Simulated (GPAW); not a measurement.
## A GW chain in GPAW: TlCl (Fm-3m)

Aim: the G0W0 gap of TlCl (Fm-3m) on LDA, step by step.

Calculated with GPAW 26.7.0; LDA and many-body steps on it, plane waves.

### Step 1. The starting structure

Symmetry: Fm-3m, No. 225, cubic system. Conventional cell: a = 6.439 Å, b = 6.439 Å, c = 6.439 Å, α = 90.00°, β = 90.00°, γ = 90.00°. Tl has 6 Cl at 3.22 Å nearest. Nearest to Cl lie 6 Tl at 3.22 Å. Farther neighbours and most contacts between anions are not listed.

The cell and positions are those that the Materials Project relaxed with its own functionals (PBE, PBE+U or r2SCAN), kept fixed. This is not the form that TlCl usually takes at ambient conditions. Spin-orbit coupling is left out unless a step names it.

### Step 2. Ground state

This step: GPAW 26.7.0; DFT, LDA, plane waves, PAW.

The ground-state density comes first.

The input, run.py:

```python
import json
import numpy as np
from gpaw.mpi import world
from ase import Atoms
from gpaw import GPAW, PW, FermiDirac

atoms = Atoms(['Tl', 'Cl'],
    cell=[[0.0000000000, 3.2195507644, 3.2195507644],
      [3.2195507644, 0.0000000000, 3.2195507644],
      [3.2195507644, 3.2195507644, 0.0000000000]],
    scaled_positions=[[0.0000000000, 0.0000000000, 0.0000000000],
      [0.5000000000, 0.5000000000, 0.5000000000]],
    pbc=(True, True, True))
calc = GPAW(mode=PW(450),
    xc='LDA',
    kpts={'size': (6, 6, 6), 'gamma': True},
    occupations=FermiDirac(0.001),
    nbands=-7,
    convergence={'density': 1e-6, 'bands': -3},
    maxiter=100,
    txt='gs.txt')
atoms.calc = calc
res = {'energy': atoms.get_potential_energy()}
kpts = calc.get_ibz_k_points()
res['kpts'] = kpts
res['eigenvalues'] = [calc.get_eigenvalues(kpt=k) for k in range(len(kpts))]
res['n_electrons'] = calc.get_number_of_electrons()
calc.write('gs.gpw')

if world.rank == 0:
    with open('result.json', 'w') as f:
        json.dump(res, f, default=lambda x: x.tolist())
```

Command:

```sh
$ mpirun -n 4 gpaw python run.py
```

Numbers of over 12 decimals in the logs are rounded to 6 here.

What it wrote:

```text
__  _  _
 | _ |_)|_||  |
 |__||  | ||/\| - 26.7.0

Input parameters:
  mode=PW(ecut=450.000000),
  convergence={'density': 1e-06, 'bands': -3},
  kpts=MonkhorstPack(size=(6, 6, 6), gamma=True),
  maxiter=100,
  nbands=-7,
  occupations=Occupations(name='fermi-dirac', width=0.001, fixmagmom=False),
  xc=XC(name='LDA')
  [... matrices ...]
Diagonalizing LCAO Hamiltonian
Converting LCAO to pw mode

                 Cl

       Tl

Atoms  # Å, Bohr magnetons
|   | symbol |        x |        y |        z |    initial magnetic moments |
| 0 |     Tl | 0.000000 | 0.000000 | 0.000000 | ( 0.0000,  0.0000,  0.0000) |
| 1 |     Cl | 3.219551 | 3.219551 | 3.219551 | ( 0.0000,  0.0000,  0.0000) |

Unit cell  # Å
| periodic |        x |        y |        z |  lengths |    angles |
|      yes | 0.000000 | 3.219551 | 3.219551 | 4.553132 | 60.000000 |
|      yes | 3.219551 | 0.000000 | 3.219551 | 4.553132 | 60.000000 |
|      yes | 3.219551 | 3.219551 | 0.000000 | 4.553132 | 60.000000 |

Number of symmetries: 48
Symmetry operations  # r_c * U_cc + t_c -> r_c
|    | kind |            matrix            |
|  0 |  σ   |  1, 0, 0,  1, 0,-1,  1,-1, 0 |
|  1 |  C2  |  1, 0, 0,  1,-1, 0,  1, 0,-1 |
|  2 |  E   |  1, 0, 0,  0, 1, 0,  0, 0, 1 |
|  3 |  σ   |  1, 0, 0,  0, 0, 1,  0, 1, 0 |
|  4 |  C4  |  1, 0,-1,  1, 0, 0,  1,-1, 0 |
|  5 |  S6  |  1, 0,-1,  1,-1, 0,  1, 0, 0 |
|  6 |  σ   |  1, 0,-1,  0, 1,-1,  0, 0,-1 |
|  7 |  C3  |  1, 0,-1,  0, 0,-1,  0, 1,-1 |
|  8 |  S6  |  1,-1, 0,  1, 0, 0,  1, 0,-1 |
|  9 |  C4  |  1,-1, 0,  1, 0,-1,  1, 0, 0 |
| 10 |  C3  |  1,-1, 0,  0,-1, 1,  0,-1, 0 |
| 11 |  σ   |  1,-1, 0,  0,-1, 0,  0,-1, 1 |
| 12 |  σ   |  0, 1, 0,  1, 0, 0,  0, 0, 1 |
| 13 |  C4  |  0, 1, 0,  0, 1,-1, -1, 1, 0 |
| 14 |  C3  |  0, 1, 0,  0, 0, 1,  1, 0, 0 |
| 15 |  S6  |  0, 1, 0, -1, 1, 0,  0, 1,-1 |
| 16 |  C2  |  0, 1,-1,  1, 0,-1,  0, 0,-1 |
| 17 |  σ   |  0, 1,-1,  0, 1, 0, -1, 1, 0 |
| 18 |  S4  |  0, 1,-1,  0, 0,-1,  1, 0,-1 |
| 19 |  C4  |  0, 1,-1, -1, 1, 0,  0, 1, 0 |
| 20 |  C3  |  0, 0, 1,  1, 0, 0,  0, 1, 0 |
| 21 |  σ   |  0, 0, 1,  0, 1, 0,  1, 0, 0 |
| 22 |  S6  |  0, 0, 1,  0,-1, 1, -1, 0, 1 |
| 23 |  C4  |  0, 0, 1, -1, 0, 1,  0,-1, 1 |
| 24 |  S4  |  0, 0,-1,  1, 0,-1,  0, 1,-1 |
| 25 |  C3  |  0, 0,-1,  0, 1,-1,  1, 0,-1 |
| 26 |  C2  |  0, 0,-1,  0,-1, 0, -1, 0, 0 |
| 27 |  S6  |  0, 0,-1, -1, 0, 0,  0,-1, 0 |
| 28 |  S4  |  0,-1, 1,  1,-1, 0,  0,-1, 0 |
| 29 |  C4  |  0,-1, 1,  0, 0, 1, -1, 0, 1 |
| 30 |  C2  |  0,-1, 1,  0,-1, 0,  1,-1, 0 |
| 31 |  σ   |  0,-1, 1, -1, 0, 1,  0, 0, 1 |
| 32 |  C3  |  0,-1, 0,  1,-1, 0,  0,-1, 1 |
| 33 |  S6  |  0,-1, 0,  0, 0,-1, -1, 0, 0 |
| 34 |  S4  |  0,-1, 0,  0,-1, 1,  1,-1, 0 |
| 35 |  C2  |  0,-1, 0, -1, 0, 0,  0, 0,-1 |
| 36 |  C2  | -1, 1, 0,  0, 1, 0,  0, 1,-1 |
| 37 |  S6  | -1, 1, 0,  0, 1,-1,  0, 1, 0 |
| 38 |  S4  | -1, 1, 0, -1, 0, 1, -1, 0, 0 |
| 39 |  C3  | -1, 1, 0, -1, 0, 0, -1, 0, 1 |
| 40 |  S6  | -1, 0, 1,  0, 0, 1,  0,-1, 1 |
| 41 |  C2  | -1, 0, 1,  0,-1, 1,  0, 0, 1 |
| 42 |  C3  | -1, 0, 1, -1, 1, 0, -1, 0, 0 |
| 43 |  S4  | -1, 0, 1, -1, 0, 0, -1, 1, 0 |
| 44 |  C2  | -1, 0, 0,  0, 0,-1,  0,-1, 0 |
| 45 |  i   | -1, 0, 0,  0,-1, 0,  0, 0,-1 |
| 46 |  σ   | -1, 0, 0, -1, 1, 0, -1, 0, 1 |
| 47 |  C2  | -1, 0, 0, -1, 0, 1, -1, 1, 0 |

BZ-sampling:
  Number of BZ points: 216
  Number of IBZ points: 16

  Monkhorst-Pack size: [6, 6, 6]
  Monkhorst-Pack shift: [0.083333, 0.083333, 0.083333]

K-points  # in reciprocal-cell coordinates
|     |                                coordinates |     weight |
|   0 | (  0.00000000,   0.00000000,   0.00000000) | 0.00462963 |
|   1 | (  0.16666667,   0.16666667,   0.00000000) | 0.02777778 |
|   2 | (  0.16666667,   0.16666667,   0.16666667) | 0.03703704 |
|   3 | (  0.33333333,   0.16666667,   0.16666667) | 0.05555556 |
|   4 | (  0.33333333,   0.33333333,  -0.33333333) | 0.05555556 |
|   5 | (  0.33333333,   0.33333333,   0.00000000) | 0.02777778 |
|   6 | (  0.33333333,   0.33333333,   0.16666667) | 0.11111111 |
|   7 | (  0.33333333,   0.33333333,   0.33333333) | 0.03703704 |
|   8 | (  0.50000000,   0.33333333,  -0.33333333) | 0.11111111 |
|   9 | (  0.50000000,   0.33333333,  -0.16666667) | 0.05555556 |
| ... |                                            |            |
|  15 | (  0.50000000,   0.50000000,   0.50000000) | 0.01851852 |

Plane wave coefficients: 1464
Cutoff: 450.000000 eV

Spin-components: 1 (collinear spins)
Bands:           17
Projectors:      11
Spin-degeneracy: 2
Datatype:        complex128

  Storage: CPU
  Wave functions: 6_349_568 bytes (1_587_392 per core)
  Projectors: 8_217_088 bytes (2_054_272 per core)
  [... matrices ...]
Parallelization:
  kpt:    4
  domain: 1
  band:   1

Density:
  Valence electrons: 20.0
  Components: 1
  Grid points: [24 24 24]
  Charge: 0.0  # |e|

Potential:
  Grid points: [24 24 24]

species:
  Tl:
    name:    Thallium
    Z:       81.0
    valence: 13
    core:    68
    charge:  0.0  # [|e|]
    compensation charges:
      type: gauss
      rc: 0.38  # [Å]
      lmax: 2
    cutoffs:
      filter: 2.11  # [Å]
      core: 2.55  # [Å]
    projectors
    | kind |    occ | energy [eV] | rcut [Å] |
    |   6s |  2.000 |      -9.777 |    1.212 |
    |   6p |  1.000 |      -2.584 |    1.270 |
    |   5d | 10.000 |     -15.654 |    1.191 |
    |    s |        |      17.435 |    1.212 |
    |    p |        |      24.627 |    1.270 |
    |    d |        |      11.557 |    1.191 |

    Using partial waves for Tl as LCAO basis

  Cl:
    name:    Chlorine
    Z:       17.0
    valence: 7
    core:    10
    charge:  0.0  # [|e|]
    compensation charges:
      type: gauss
      rc: 0.25  # [Å]
      lmax: 2
    cutoffs:
      filter: 1.40  # [Å]
      core: 1.49  # [Å]
    projectors
    | kind |    occ | energy [eV] | rcut [Å] |
    |   3s |  2.000 |     -20.688 |    0.794 |
    |   3p |  5.000 |      -8.701 |    0.794 |
    |    s |        |       6.523 |    0.794 |
    |    p |        |      18.511 |    0.794 |
    |    d |        |       0.000 |    0.794 |

    Using partial waves for Cl as LCAO basis

Reference energy: -562266.967151  # eV

eigensolver:
  PPCG
  Converge bands: -3
  niter=2

density mixing:
  MSR1-Mixer
  Pratt-step length: 0.05
  Maximum mixing coefficient: 0.75
  Old densities: 10
  SVD Regularization: 0.005
  Good broyden scale: 1.0
  Trust region scale: 1.0
  Backstep threshold: 4.0
  History deletion threshold: 6.0
  Fourier metric: weight=20.0, sigma=0.015

occupation numbers:
  Fermi-Dirac:
    width: 0.0010  # eV

poisson solver:
  ecut: 3600.000000  # eV

xc functional:
  name: None

Initialization done in: 0.870 s

convergence criteria:
- Maximum integral of absolute [dens]ity change: 1e-06 electrons / valence electron
- Maximum [total energy] change in last 3 cyles: 0.0005 eV / valence electron
- Maximum integral of absolute [eigenst]ate change: 4e-08 eV^2 / valence electron
maximum number of iterations: 100

SCF iterations
|iter     |     time |      energy | eigst |  dens |
|iter:   1|  |   -7.401198 | +1.36 |       |
|iter:   2|  |   -7.335865 | +0.25 | -1.32 |
|iter:   3|  |   -7.109895 | -0.56 | -1.36 |
|iter:   4|  |   -7.106322 | -2.18 | -1.87 |
|iter:   5|  |   -7.105927c| -3.78 | -2.26 |
|iter:   6|  |   -7.105936c| -5.06 | -3.20 |
|iter:   7|  |   -7.105938c| -6.23 | -3.62 |
|iter:   8|  |   -7.105938c| -7.18 | -4.75 |
|iter:   9|  |   -7.105938c| -7.81c| -5.41 |
|iter:  10|  |   -7.105938c| -8.51c| -5.86 |
|iter:  11|  |   -7.105938c| -8.99c| -6.93c|

Converged in 11 steps
SCF loop duration: 1.887 s (0.172 s/step)
Energy contributions relative to reference atoms: (reference = -562266.967151)
  [... matrices ...]
Energy contributions:
  Kinetic:           7.382182
  Coulomb:          -8.777543
  Zero:              0.077142
  External:          0.000000
  Xc:               -5.787719
  Entropy:          -0.000000
  Spinorbit:         0.000000
  ----------------------------
  Free energy:      -7.105938
  Extrapolated:     -7.105938

dipole moment: (-26.771150, -26.771150, -26.771150)  # |e|*Ang

Fermi level: 2.687
Eigenvalues  # (at kpt = [0.000, 0.000, 0.000])
| band index |      eig [eV] | occ [0-2] |
|          0 |       -11.993 |     2.000 |
|        ... |               |           |
|          2 |        -7.967 |     2.000 |
|          3 |        -7.967 |     2.000 |
|          4 |        -7.955 |     2.000 |
|          5 |        -7.955 |     2.000 |
|          6 |        -2.383 |     2.000 |
|          7 |        -0.079 |     2.000 |
|          8 |        -0.079 |     2.000 |
|          9 |        -0.079 |     2.000 |
|         10 |         8.441 |     0.000 |
|         11 |         8.441 |     0.000 |
|         12 |         8.441 |     0.000 |
|         13 |        10.433 |     0.000 |
|         14 |        10.433 |     0.000 |
|         15 |        10.433 |     0.000 |
|         16 |        11.238 |     0.000 |

Gap: 2.129 eV
Transition (v -> c):
  (s=0, k=15, n=9, [0.50, 0.50, 0.50]) -> (s=0, k=15, n=10, [0.50, 0.50, 0.50])
No difference between direct/indirect transitions
# Writing to gs.gpw (mode='')
  [... matrices ...]
```

The job ended after 4.5 s (4 MPI ranks of Arm Neoverse V2, shared host; peak memory 0.63 GiB).

Numbers from this step:

- total energy: -7.106 eV
- gap: 2.129 eV
- k of the valence top: 0.5, 0.5, 0.5
- k of the conduction bottom: 0.5, 0.5, 0.5
- least direct gap: 2.129 eV

The gap is direct, at (0.500, 0.500, 0.500).

### Step 3. Empty states on the mesh, 4×4×4 mesh, 161 bands

The sums over transitions need many empty states on a uniform mesh; this step solves for them.

The input, run.py:

```python
import json
import numpy as np
from gpaw.mpi import world
from gpaw import GPAW

calc = GPAW('gs.gpw').fixed_density(kpts={'size': (4, 4, 4), 'gamma': True},
    parallel={'domain': 1, 'band': 1},
    txt='nscf.txt')
calc.diagonalize_full_hamiltonian(nbands=161)
calc.write('full.gpw', mode='all')
res = {}
kpts = calc.get_ibz_k_points()
res['kpts'] = kpts
res['eigenvalues'] = [calc.get_eigenvalues(kpt=k) for k in range(len(kpts))]
res['n_electrons'] = calc.get_number_of_electrons()

if world.rank == 0:
    with open('result.json', 'w') as f:
        json.dump(res, f, default=lambda x: x.tolist())
```

Command:

```sh
$ mpirun -n 4 gpaw python run.py
```

What it wrote:

```text
Diagonalizing LCAO Hamiltonian
Converting LCAO to pw mode
convergence criteria:
- Maximum integral of absolute [eigenst]ate change: 4e-08 eV^2 / valence electron
maximum number of iterations: 100

SCF iterations
|iter     |     time |      energy | eigst |  dens |
|iter:   1|  |             | +1.10 |       |
|iter:   2|  |             | +0.41 |       |
|iter:   3|  |             | -0.73 |       |
[...]
|iter:  10|  |             | -5.99 |       |
|iter:  11|  |             | -6.83 |       |
|iter:  12|  |             | -7.45c|       |
SCF steps: 12
  __  _  _
 | _ |_)|_||  |
 |__||  | ||/\| - 26.7.0

Input parameters:
  mode=PW(ecut=450.000000),
  convergence={'density': 1e-06, 'bands': -3},
  gpts=array([24, 24, 24]),
  kpts=MonkhorstPack(size=(4, 4, 4), gamma=True),
  maxiter=100,
  nbands=17,
  occupations=Occupations(name='fermi-dirac', width=0.001, fixmagmom=False),
  parallel={'domain': 1, 'band': 1},
  xc=XC(name='LDA')
Matrix size: 1459x1459
# Writing to full.gpw (mode='all')
  [... matrices ...]

timing:  # [seconds]
  Total: 6.111  # ━━━━━━━━━━━━━━━━━━━━━━━━━━━━━━━━━━━━━━━━━━━━━━━━━━━━━━━━━━━
```

It took 9.7 s on 4 MPI ranks; peak memory 1.3 GiB; 38 s of CPU time.

Numbers from this step:

- gap: 2.129 eV
- k of the valence top: 0.5, 0.5, 0.5
- k of the conduction bottom: 0.5, 0.5, 0.5
- least direct gap: 2.129 eV
- k points computed: 8
- lowest point of the top converged band, above the valence top: 91.8152 eV

On this mesh the gap is 2.129 eV.

### Step 4. Screening and self-energy, 4×4×4 mesh, 151 bands, screening to 100 eV

Now the one-shot GW correction: screening in the RPA, then the self-energy of the levels asked for.

This step: G0W0 on LDA, plane waves, PAW.

The input, run.py:

```python
import json
import numpy as np
from gpaw.mpi import world
from gpaw.response.g0w0 import G0W0

gw = G0W0('full.gpw',
    filename='gw',
    kpts=[0, 7],
    bands=(8, 12),
    ecut=100,
    nbands=151,
    integrate_gamma='WS',
    ppa=True)
gw.calculate()
res = {mode: {k: v for k, v in r.items() if k != 'sigma_eskwn'}
       for mode, r in gw.all_results.items()}

if world.rank == 0:
    with open('result.json', 'w') as f:
        json.dump(res, f, default=lambda x: x.tolist())
```

Command:

```sh
$ mpirun -n 4 gpaw python run.py
```

What it wrote:

```text
Using integrator: PointIntegrator
FrequencyGridDescriptor(from 0.000+0.000j to 0.000+27.211j eV, 2 points)
Nonperiodic BCs:  [False False False]
Using integrator: PointIntegrator
FrequencyGridDescriptor(from 0.000+0.000j to 0.000+27.211j eV, 2 points)
Nonperiodic BCs:  [False False False]
  ___  _ _ _
 |   || | | |
 | | || | | |
 |__ ||_____|
 |___|

BZ k-points: Symmetries present (total): 48

  [... matrices ...]
64 k-points: 4 x 4 x 4 Monkhorst-Pack grid + [1/8,1/8,1/8]
8 k-points in the irreducible part of the Brillouin zone
       k-points in crystal coordinates                weights
   0:     0.00000000    0.00000000    0.00000000          1/64
   1:     0.25000000    0.25000000    0.00000000          6/64
   2:     0.25000000    0.25000000    0.25000000          8/64
   3:     0.50000000    0.25000000   -0.25000000          6/64
   4:     0.50000000    0.25000000    0.25000000         12/64
   5:     0.50000000    0.50000000    0.00000000          3/64
   6:     0.50000000    0.50000000    0.25000000         24/64
   7:     0.50000000    0.50000000    0.50000000          4/64

Distributing spins, k-points and bands (1 x 2 x 4) over 4 processes
Number of blocks: 1

Quasi particle states:
k-points (IBZ indices): [0, 7]
Band range: (8, 12)
  [... matrices ...]
Computational parameters:
Plane wave cut-off: 100 eV
Number of bands: 151
Coulomb cutoff: None
Broadening: 0.1 eV

fxc modes: GW
Kernel: RPA
Using Godby-Needs plasmon-pole approximation:
  Fitting energy: i*E0, E0 = 1.000 Hartree
Summing all q:

Calculating screened Coulomb potential
No Coulomb truncation
FrequencyGridDescriptor(from 0.000+0.000j to 0.000+27.211j eV, 2 points)
Removing empty qpoint cache files...

Calculating chi0 body with:
    Ground state adapter containing:
    Number of spins: 1
    Number of kpoints: 64
    Number of irreducible kpoints: 8
    Number of completely occupied states: 10
    Number of partially occupied states: 10
    Occupied states memory: 2.109375 M / cpu

    Linear response parametrization:
    q_c: [0.0, 0.0, 0.0]
    Number of frequency points: 2
    Planewave cutoff: 100.0
    Number of bands: 151
    Number of planewaves: 169
    Broadening (eta): 1e-06
    comm.size: 4
    kncomm.size: 4
    blockcomm.size: 1

    Memory estimate of potentially large arrays:
        chi0_wGG: 0.871613 M / cpu
Integrating chi0 body.

Symmetries of q_c:
    Direct symmetries (Uq -> q): 48
    Indirect symmetries (TUq -> q): 0
In total 48 allowed symmetries.

  [... matrices ...]
8 groups of equivalent kpoints. 87.5% reduction.

Integral kind: response function
Integrating chi0 head and wings.

Symmetries of q_c:
    Direct symmetries (Uq -> q): 48
    Indirect symmetries (TUq -> q): 0
In total 48 allowed symmetries.

  [... matrices ...]
8 groups of equivalent kpoints. 87.5% reduction.

Integral kind: response function wings

Calculating chi0 body with:
    Ground state adapter containing:
    Number of spins: 1
    Number of kpoints: 64
    Number of irreducible kpoints: 8
    Number of completely occupied states: 10
    Number of partially occupied states: 10
    Occupied states memory: 2.109375 M / cpu

    Linear response parametrization:
[... the further q-points ...]

Results:
f:      Occupation numbers
eps:     KS-eigenvalues [eV]
vxc:     KS vxc [eV]
exx:     Exact exchange [eV]
sigma:   Self-energies [eV]
dsigma:  Self-energy derivatives
Z:       Renormalization factors
qp:      QP-energies [eV]

k-point 0 (0): (0.000, 0.000, 0.000)                GW
band       f     eps     vxc     exx   sigma  dsigma       Z      qp
                                                                   GW
   8   1.000  -0.079 -16.021 -20.156   2.928  -0.297   0.771  -1.009
   9   1.000  -0.079 -16.021 -20.156   2.928  -0.297   0.771  -1.009
  10   0.000   8.441 -12.657  -7.216  -3.877  -0.232   0.812   9.710
  11   0.000   8.441 -12.657  -7.216  -3.877  -0.232   0.812   9.710

k-point 1 (7): (0.500, 0.500, 0.500)                GW
band       f     eps     vxc     exx   sigma  dsigma       Z      qp
                                                                   GW
   8   1.000   0.097 -16.684 -20.766   2.886  -0.293   0.774  -0.829
   9   1.000   1.751 -17.633 -19.859   1.446  -0.257   0.796   1.130
  10   0.000   3.879  -9.670  -5.773  -3.043  -0.197   0.835   4.593
  11   0.000   6.288 -10.945  -6.339  -3.364  -0.205   0.830   7.319
```

The job ended after 36 s (4 MPI ranks; peak memory 1.2 GiB).

This step gave:

```
G0W0 gap on the points computed              : 3.463 eV
least direct G0W0 gap on the computed points : 3.463 eV
Z at the valence top                         : 0.7957
Z at the conduction bottom                   : 0.8352
starting gap on the mesh                     : 2.129 eV
k of the valence top                         : 0.5, 0.5, 0.5
k of the conduction bottom                   : 0.5, 0.5, 0.5
```

The gap on the mesh goes from 2.13 eV to 3.46 eV, a correction of +1.33 eV.

Limits: finite bands, cutoff and mesh; no spin-orbit coupling. v1 is the top filled band, c1 the lowest empty one. Levels before and after the correction, in eV, zero at the valence-band top of each column:

```tsv
	conduction bottom	valence top
Kohn-Sham	2.13	0.00
G0W0	3.46	0.00
```

```tsv
	level	energy (eV)
Kohn-Sham	(0.5 0.5 0.5) v2	-1.654
Kohn-Sham	(0.5 0.5 0.5) v1	0.000
Kohn-Sham	(0.5 0.5 0.5) c1	2.129
Kohn-Sham	(0.5 0.5 0.5) c2	4.537
G0W0	(0.5 0.5 0.5) v2	-1.959
G0W0	(0.5 0.5 0.5) v1	0.000
G0W0	(0.5 0.5 0.5) c1	3.463
G0W0	(0.5 0.5 0.5) c2	6.189
```

### Step 5. Where the time went

Times are wall times on 4 MPI ranks of Arm Neoverse V2, shared host, good to a factor of about two.

```tsv
step	time	share	memory (GiB)
ground state	4.5 s	9 %	0.63
empty states on the mesh	9.7 s	19 %	1.3
screening and self-energy	36 s	72 %	1.2
```

### Step 6. Results

```json
{
 "LDA gap": "2.13 eV, direct",
 "G0W0 gap on the mesh": "3.46 eV",
 "GW settings": "4×4×4 mesh, 151 bands, screening to 100 eV, Godby-Needs plasmon pole",
 "known limits": "not at the basis limit; no spin-orbit coupling"
}
```

What this shows: G0W0 moves the gap on the mesh from 2.13 eV to 3.46 eV (+1.33 eV), with Z of 0.80 and 0.84 at the edges. Only 2 of the mesh's irreducible points were corrected, so a valley elsewhere could overtake. The dearest step here is «screening and self-energy». Bands and cutoff are finite, so the gap is not at the basis limit. The miss can reach some tenths of an eV and take either sign; the mesh is an error of its own. These stock PAW sets were not made for GW. In the G0W0 run levels were corrected at 2 k points alone, so a gap called «on the mesh» is the least over those, and an edge elsewhere would be missed. Where an edge is built on 6p states of lead, bismuth or thallium, scalar-relativistic gaps usually stand too wide, by a few tenths to over one eV. The many-body steps are scalar-relativistic: spin-orbit coupling is not in them.

[Paths, hosts, dates, memory and timing lines, banners, echoed tables and standing remarks are left out of the program output.]

[Logs are printed without paths, hosts, clocks, repeated set-up lines and the standing remarks that a program may print on its own settings, such as how far it seeks lower states.]

[Runs of the session that timed out or met a known fault of the program may be left out.]

[Hosts, paths, dates, database ids (printed as entryN), source tags and the programs' standing remarks are cut or masked in the printed files.]
